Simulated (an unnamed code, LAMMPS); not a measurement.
# Amorphous 25HfO2-75SiO2 (mol %) (84 atoms): geometry optimisation

Wanted: the relaxed structure of amorphous 25HfO2-75SiO2 (mol %) (84 atoms) and its electronic structure.

Main program and level: unnamed code; Kohn-Sham DFT, PBE, PAW (set soft_2), plane waves.

### 1. Starting point

The cell holds 84 atoms: 7 Hf, 21 Si and 56 O. Its edges and angles: a = 10.744 Å, b = 10.744 Å, c = 10.744 Å, α = 90.0°, β = 90.0°, γ = 90.0°. 84 atoms (7 Zr, 21 Si, 56 O) placed at random at 2.84 g/cm³, melted at 5000 K for 10 ps at fixed volume with the Morse and Coulomb pair potential with partial charges (Pedone, Malavasi, Menziani, Cormack and Segre, J. Phys. Chem. B 110, 11780 (2006)). Quenched from 5000 K to 300 K at 50 K/ps and fixed volume, held 5 ps, then minimised at fixed cell. Then Zr was replaced by Hf (the potential has no terms for the new elements, so the cell is a start for a DFT relaxation).

Before any run, some limits are plain. The quench rate of 50 K/ps is many orders above laboratory rates, so the cell is likely richer in defects and strain than a real sample. The network of bonds at the start is that of the classical potential that made the cell. Only the Γ point is sampled in the main run, in a cell whose shortest periodic width is 11 Å. The levels lack spin–orbit coupling, which is large for the heavy elements here.

### 2. How the cell was made

A classical potential makes the cell.

This step: classical MD, Morse and Coulomb pair potential with partial charges (Pedone, Malavasi, Menziani, Cormack and Segre, J. Phys. Chem. B 110, 11780 (2006)) (LAMMPS 22 Jul 2025 - Update 4).

File in.lmp:

```
# melt-quench of Zr7Si21O56
units metal
atom_style charge
boundary p p p
region box block 0 10.7439 0 10.7439 0 10.7439
create_box 3 box
mass 1 91.2240   # Zr
mass 2 28.0850   # Si
mass 3 15.9990   # O
create_atoms 1 random 7 39639 NULL overlap 1.5 maxtry 2000
create_atoms 2 random 21 39646 NULL overlap 1.5 maxtry 2000
create_atoms 3 random 56 39653 NULL overlap 1.5 maxtry 2000
pair_style hybrid/overlay pedone 5.5 coul/long 8.0
pair_coeff * * coul/long
pair_coeff 1 3 pedone 0.206237 2.479675 2.436997 1   # Zr-O
pair_coeff 2 3 pedone 0.340554 2.006700 2.100000 1   # Si-O
pair_coeff 3 3 pedone 0.042395 1.379316 3.618701 22   # O-O
set type 1 charge 2.4
set type 2 charge 2.4
set type 3 charge -1.2
kspace_style pppm 1.0e-4
neigh_modify delay 0 every 1 check yes
thermo_style custom step time temp pe press density
thermo_modify norm yes
timestep 0.002
thermo 100
min_style cg
minimize 1e-4 1e-4 200 2000
reset_timestep 0
velocity all create 5000 39640 mom yes dist gaussian
fix lim all nve/limit 0.05
fix lan all langevin 5000 5000 0.2 39641 zero yes
thermo 500
run 1000 post no
# [... 10 lines left out ...]
thermo 1250
fix md all nvt temp 300 300 0.2
run 2500 post no
unfix md
thermo 100
min_style cg
minimize 0 1e-3 2000 20000
write_dump all custom glass.dump id type xs ys zs modify sort id
```

Started as:

```bash
$ lmp -in in.lmp -log none -nocite
```

Output:

```text
LAMMPS (22 Jul 2025 - Update 4)
Created orthogonal box = (0 0 0) to (10.7439 10.7439 10.7439)
Created 7 atoms
Created 21 atoms
Created 56 atoms
PPPM initialization ...
  G vector (1/distance) = 0.38375679
  grid = 12 12 12
  estimated relative force accuracy = 6.0457648e-05
   Step          Time           Temp          PotEng         Press         Density
         0   0              0             -2.7858529      731464.54      2.8443198
       100   0.2            0             -16.964629     -34024.434      2.8443198
       103   0.206          0             -16.970608     -31707.224      2.8443198
Minimization stats:
  Stopping criterion = energy tolerance
  Energy initial, next-to-last, final =
     -2.78585293847633  -16.9691018388389  -16.9706084922915
  Force two-norm initial, final = 326.69631 2.2563891
  Iterations, force evaluations = 103 137
[... 12 lines left out ...]
[... 2 lines left out ...]
   Step          Time           Temp          PotEng         Press         Density
[... 12 lines left out ...]
   Step          Time           Temp          PotEng         Press         Density
[... 2 lines left out ...]
     55000   110            276.26602     -17.042778     -41499.566      2.8443198
     55500   111            301.67758     -17.04209      -56520.87       2.8443198
   Step          Time           Temp          PotEng         Press         Density
     55500   111            301.67758     -17.04209      -56520.87       2.8443198
     55514   111.028        301.67758     -17.076785     -50944.548      2.8443198
Minimization stats:
  Stopping criterion = linesearch alpha is zero
  Energy initial, next-to-last, final =
     -17.0420904340602  -17.0767850249032  -17.0767850249032
  Force two-norm initial, final = 11.906488 0.38996306
  Iterations, force evaluations = 14 61
```

### 3. Single point at the start

The forces at the start show how far the geometry lies from a minimum of this functional.

File input.yaml:

```yaml
crystal:
  lattice:
    - [10.7439, 0.0, 0.0]
    - [0.0, 10.7439, 0.0]
    - [0.0, 0.0, 10.7439]
  atoms:
    - { symbol: Hf, position: [0.06944, 0.92026, 0.71895] }
    - { symbol: Hf, position: [0.4763, 0.50379, 0.56678] }
    - { symbol: Hf, position: [0.65539, 0.90479, 0.99267] }
    - { symbol: Hf, position: [0.44359, 0.7959, 0.72959] }
    - { symbol: Hf, position: [0.73139, 0.68311, 0.34827] }
    - { symbol: Hf, position: [0.30105, 0.9594, 0.94565] }
    - { symbol: Hf, position: [0.77488, 0.21556, 0.88967] }
    - { symbol: Si, position: [0.90337, 0.70023, 0.88949] }
    - { symbol: Si, position: [0.32169, 0.50688, 0.8392] }
    - { symbol: Si, position: [0.5728, 0.611, 0.08497] }
    - { symbol: Si, position: [0.44499, 0.05065, 0.42855] }
    - { symbol: Si, position: [0.46659, 0.24711, 0.9181] }
    - { symbol: Si, position: [0.55133, 0.18996, 0.63843] }
    - { symbol: Si, position: [0.62661, 0.42816, 0.31359] }
    - { symbol: Si, position: [0.41792, 0.77163, 0.40899] }
    - { symbol: Si, position: [0.004, 0.22742, 0.6369] }
    - { symbol: Si, position: [0.68626, 0.52734, 0.81735] }
    - { symbol: Si, position: [0.09558, 0.52917, 0.02309] }
    - { symbol: Si, position: [0.03397, 0.69788, 0.47326] }
    - { symbol: Si, position: [0.35274, 0.31369, 0.33664] }
    - { symbol: Si, position: [0.30195, 0.69152, 0.15418] }
    - { symbol: Si, position: [0.01668, 0.04619, 0.05008] }
    - { symbol: Si, position: [0.94088, 0.8193, 0.2364] }
    - { symbol: Si, position: [0.19538, 0.45252, 0.56306] }
    - { symbol: Si, position: [0.72828, 0.98122, 0.70512] }
    - { symbol: Si, position: [0.71613, 0.01106, 0.29491] }
    - { symbol: Si, position: [0.0995, 0.28773, 0.1861] }
    - { symbol: Si, position: [0.86659, 0.25281, 0.37094] }
    - { symbol: O, position: [0.98817, 0.29028, 0.28864] }
    - { symbol: O, position: [0.91485, 0.24362, 0.51204] }
    - { symbol: O, position: [0.49002, 0.36842, 0.30001] }
    - { symbol: O, position: [0.68078, 0.00115, 0.15293] }
    - { symbol: O, position: [0.07538, 0.79811, 0.56952] }
    - { symbol: O, position: [0.42264, 0.60518, 0.10616] }
    - { symbol: O, position: [0.2343, 0.32092, 0.24968] }
    - { symbol: O, position: [0.09952, 0.14852, 0.12846] }
    - { symbol: O, position: [0.30441, 0.4809, 0.67704] }
    - { symbol: O, position: [0.98025, 0.92694, 0.14319] }
    - { symbol: O, position: [0.40006, 0.38762, 0.89432] }
    - { symbol: O, position: [0.377, 0.64364, 0.82987] }
    - { symbol: O, position: [0.86153, 0.70089, 0.20526] }
    - { symbol: O, position: [0.10914, 0.34419, 0.60932] }
    - { symbol: O, position: [0.53887, 0.32048, 0.56987] }
    - { symbol: O, position: [0.81129, 0.12109, 0.32728] }
    - { symbol: O, position: [0.37567, 0.1696, 0.36839] }
    - { symbol: O, position: [0.12331, 0.56917, 0.50464] }
    - { symbol: O, position: [0.19002, 0.50832, 0.90459] }
    - { symbol: O, position: [0.29611, 0.82512, 0.08512] }
    - { symbol: O, position: [0.92186, 0.23453, 0.76066] }
    - { symbol: O, position: [0.60385, 0.7531, 0.09862] }
    - { symbol: O, position: [0.71887, 0.38491, 0.81695] }
    - { symbol: O, position: [0.38427, 0.91518, 0.42446] }
    - { symbol: O, position: [0.48257, 0.89154, 0.90062] }
    - { symbol: O, position: [0.74762, 0.34833, 0.33803] }
    - { symbol: O, position: [0.1075, 0.99717, 0.93626] }
    - { symbol: O, position: [0.79968, 0.88034, 0.32407] }
    - { symbol: O, position: [0.80752, 0.61458, 0.80722] }
    - { symbol: O, position: [0.62323, 0.5615, 0.95534] }
    - { symbol: O, position: [0.17884, 0.61449, 0.11905] }
    - { symbol: O, position: [0.31504, 0.41084, 0.46077] }
    - { symbol: O, position: [0.08112, 0.09976, 0.64589] }
    - { symbol: O, position: [0.89904, 0.12338, 0.00619] }
    - { symbol: O, position: [0.86825, 0.94824, 0.68986] }
    - { symbol: O, position: [0.81157, 0.8042, 0.946] }
    - { symbol: O, position: [0.33595, 0.70592, 0.30348] }
    - { symbol: O, position: [0.97386, 0.59894, 0.97983] }
    - { symbol: O, position: [0.61849, 0.87737, 0.68407] }
    - { symbol: O, position: [0.58472, 0.56205, 0.71208] }
    - { symbol: O, position: [0.07323, 0.39511, 0.0858] }
    - { symbol: O, position: [0.59985, 0.24294, 0.98672] }
    - { symbol: O, position: [0.58665, 0.03753, 0.37134] }
    - { symbol: O, position: [0.68276, 0.11448, 0.6415] }
    - { symbol: O, position: [0.04238, 0.77284, 0.33438] }
    - { symbol: O, position: [0.64188, 0.53781, 0.20605] }
    - { symbol: O, position: [0.56062, 0.76404, 0.37164] }
    - { symbol: O, position: [0.37263, 0.13864, 0.96502] }
    - { symbol: O, position: [0.41669, 0.69865, 0.55035] }
    - { symbol: O, position: [0.46134, 0.09135, 0.57056] }
    - { symbol: O, position: [0.01511, 0.76894, 0.82458] }
    - { symbol: O, position: [0.5051, 0.20816, 0.77676] }
    - { symbol: O, position: [0.70985, 0.03069, 0.85377] }
    - { symbol: O, position: [0.61484, 0.52975, 0.42984] }
    - { symbol: O, position: [0.88697, 0.65768, 0.46248] }
    - { symbol: O, position: [0.27355, 0.89492, 0.7619] }
kpoints:
  mp_grid: { grid: [1, 1, 1] }
hamiltonian:
  xc: pbe
scf:
  occupations: { method: fermi_dirac, width: 0.025 }
output:
  forces: true
```

Started as:

```bash
$ dft run input.yaml --threads 4 --pin off --max-ram 8192MiB --backend cpu --events-out ev --progress --plain --runs-dir out
```

Output:

```text
Engine: dft, aarch64-unknown-linux-gnu
Pseudopotentials: kind: paw
Pseudopotential: Hf, paw, valence charge 26, recommended cutoff 420 eV (normal), Hf.paw
Pseudopotential: Si, paw, valence charge 4, recommended cutoff 420 eV (normal), Si.paw
Pseudopotential: O, paw, valence charge 6, recommended cutoff 420 eV (normal), O.paw
[... 5 lines on functional and potentials left out ...]
Crystal: 84 atoms, lattice volume = 1240.183 Å³
Basis set: ecut = 420 eV, 24207 PW (Γ), exchange–correlation on 144×144×144 points (8 copies of the dense FFT grid, shifted against one another)
Bands: 385, of which v1, the nominal top of the filled ones, is band 301 counted from 1 (300 counted from 0)
Symmetry: 1 space group operations
Space group: P1 (ITA 1), of the structure as read, at distance tolerance 1.1e-4 Å
k-points: 1
[... 7 lines on functional and potentials left out ...]
Initial density: superposition of atomic densities (neutral atoms: chi_scale 0, normalization atom), corrected by the library's trained network
Initial wavefunctions: pseudopotential atomic-orbital guess
Functional: x = pbe(κ = 0.804, μ = 0.219515), c = pbe(β = 0.066725)
SCF iter   1: F=—  HF=-155271.941896 eV  |F-HF|=—  |Δ(HF+E_count)|=         —  Δρ=2.93e-3  dr2=1.09e-1  ethr=1.77e-3  ⟨swp⟩=5.0  Hψ=1518  notcnv=0  defer=61
preconditioner: auto → Resta (q_TF=auto, 2.419 Å⁻¹)  ε∞=3.7  [insulator: Δε(μ)=2.988 eV  Ē_g=14.995 eV  σ=0.025 eV  W_gap=1.00  n_scr=304 (ndim 8)  ℏωp=24.6 eV  f_vac=0.220  D(μ)=0.00/eV (n_scr^D=0)  ε∞_Penn≈3.7]
SCF iter   2: F=—  HF=-155271.946894 eV  |F-HF|=—  |Δ(HF+E_count)|=   5.00e-3  Δρ=1.46e-3  dr2=2.27e-2  ethr=1.81e-5  ⟨swp⟩=2.0  Hψ=681  notcnv=0  defer=77
SCF iter   3: F=—  HF=-155271.948270 eV  |F-HF|=—  |Δ(HF+E_count)|=   1.38e-3  Δρ=6.42e-4  dr2=7.01e-3  ethr=3.76e-6  ⟨swp⟩=2.0  Hψ=551  notcnv=0  defer=41
automatic band count: iteration 3 solves 349 bands in place of 385: the levels show a gap, and the empty bands left out lie too high to hold charge; the band table lists the bands solved (type scf.n_extra_bands for more)
SCF iter   4: F=—  HF=-155271.948376 eV  |F-HF|=—  |Δ(HF+E_count)|=   1.06e-4  Δρ=2.18e-4  dr2=8.40e-4  ethr=1.16e-6  ⟨swp⟩=2.0  Hψ=551  notcnv=0  defer=41
SCF iter   5: F=—  HF=-155271.948380 eV  |F-HF|=—  |Δ(HF+E_count)|=   4.09e-6  Δρ=1.32e-4  dr2=2.38e-4  ethr=1.39e-7  ⟨swp⟩=2.0  Hψ=607  notcnv=0  defer=41
SCF iter   6: F=—  HF=-155271.948397 eV  |F-HF|=—  |Δ(HF+E_count)|=   1.70e-5  Δρ=4.83e-5  dr2=3.36e-5  ethr=3.96e-8  ⟨swp⟩=2.0  Hψ=607  notcnv=0  defer=41
SCF iter   7: F=—  HF=-155271.950018 eV  |F-HF|=—  |Δ(HF+E_count)|=   1.62e-3  Δρ=2.01e-5  dr2=5.45e-6  ethr=5.58e-9  ⟨swp⟩=2.0  Hψ=634  notcnv=0  defer=41
SCF iter   8: F=—  HF=-155271.950021 eV  |F-HF|=—  |Δ(HF+E_count)|=   2.68e-6  Δρ=1.21e-5  dr2=1.83e-6  ethr=9.06e-10  ⟨swp⟩=2.0  Hψ=608  notcnv=0  defer=41
SCF iter   9: F=—  HF=-155271.950021 eV  |F-HF|=—  |Δ(HF+E_count)|=   9.42e-8  Δρ=3.29e-6  dr2=1.49e-7  ethr=3.04e-10  ⟨swp⟩=2.0  Hψ=605  notcnv=0  defer=41
SCF iter  10: F=-155271.950021 eV  HF=-155271.950021 eV  |F-HF|=3.06e-9  |Δ(HF+E_count)|=   6.27e-8  Δρ=1.87e-6  dr2=4.04e-8  ethr=1.66e-11  ⟨swp⟩=4.0  Hψ=1170  notcnv=0
SCF 1 converged in 10 iterations: F = -155271.950021 eV  dr2 = 4.04e-8
  greatest PAW one-centre occupation: 0.999 electrons in one spin orbital (limit 2), on the Hf atom at site 1 (counted from 0), in its partial waves of l = 0
SCF converged after 10 iterations
Free energy (F): -155271.950021 eV
Harris-Foulkes:  -155271.950021 eV  (|F-HF|=3.06e-9)
Internal energy: -155271.950021 eV  (E = F + TS)
E sigma→0 (E₀):  -155271.950021 eV
Fermi energy:    5.816993 eV
--- Per-component energies (eV) ---
  E_band       = -4030.511985
  E_kinetic    = 13770.030953
  E_local      = -98244.846809  (includes V_loc(G=0)·N_el)
  E_nonlocal   = -5515.017367
  E_hartree    = 43093.389991
  E_xc         = -7394.123550
  E_vxc        = -8121.987549  (∫ρ·V_xc dr)
  E_paw        = -68143.736355  (= ΣΔE_a)
  E_vpaw       = 7894.375943  (= ΣTr[D̂ρ^β])
  E_aug_tail   = 0.142453  (compensation charges beyond the density's cutoff)
  E_ewald      = -32837.789339
  E_smearing   = -0.000000  (= −TS)
  E_closure    = 0.000000  (closes the sum)
  Σ components = -155271.950021   (vs F -155271.950021, Δ=0.00e0)
--- Forces (eV/Å), atoms counted from 1 ---
  atom   1  Hf    -1.93714964    -1.15014375    -1.00235257
  atom   2  Hf     2.68206119    -1.30440455     1.12883329
  atom   3  Hf     1.31036117    -1.40745820     1.39152699
  atom   4  Hf     0.26437433     0.40156645     1.58088508
  atom   5  Hf     1.23467555     1.36745167    -0.40449636
  atom   6  Hf     0.78954952     0.05210525     0.50576028
  atom   7  Hf     0.07727774    -0.22221621    -0.78127483
  atom   8  Si    -1.08714131    -0.30853988    -0.08723034
  atom   9  Si     0.36098699    -1.24919592    -0.21060529
  atom  10  Si    -0.95372903     0.18787439    -0.35988762
  atom  11  Si     2.39807027     0.58112210    -0.00032290
  atom  12  Si     0.48216855     0.36186409    -1.05868859
  atom  13  Si     0.11575691    -0.60158632     0.33968695
  atom  14  Si    -0.88989269     0.80320882     0.48563660
[...]
atom  83  O     -1.52823241    -0.37300206    -0.08576425
  atom  84  O      0.67846311    -0.04599351     0.41792589
  max |Σ_I F_I| component: 4.38e-5 eV/Å
```

The job ended after 11 s (4 threads of Arm Neoverse V2, shared host; peak memory 1.6 GiB; 43 s of CPU time).

Read from the output:

```
free energy            : -155271.9500 eV
free energy per atom   : -1848.4756 eV/atom
SCF cycles             : 10
r.m.s. force component : 0.9217 eV/Å
longest force          : 3.224 eV/Å
Fermi energy           : 5.817 eV
```

The r.m.s. force component of 0.92 eV/Å sets the starting point.

Neighbours are counted within 2.16 Å (O-Si), 2.82 Å (O-Hf).

Length of the force by element and coordination:

```csv
element,coordination,atoms,mean length of the force (eV/Å),spread,least,most
Hf,all,7,1.90,0.790,0.816,3.19
Hf,5,4,1.45,0.624,0.816,2.37
Hf,6,3,2.51,0.533,1.89,3.19
O,all,56,1.38,0.785,0.106,3.22
O,2,46,1.53,0.780,0.106,3.22
O,3,10,0.668,0.209,0.254,0.947
Si,all,21,1.31,0.601,0.324,2.47
```

(Part 1 of 4 ends here.)

[Long decimals in the printed logs are rounded to 6 places.]

[Logs are printed without paths, hosts, clocks, repeated set-up lines and the standing remarks that a program may print on its own settings, such as how far it seeks lower states.]

[Hosts, paths, dates, database ids (printed as entryN), source tags and the programs' standing remarks are cut or masked in the printed files.]

[A walk said to have stopped at its limit may instead have ended on an SCF cycle that didn't converge.]
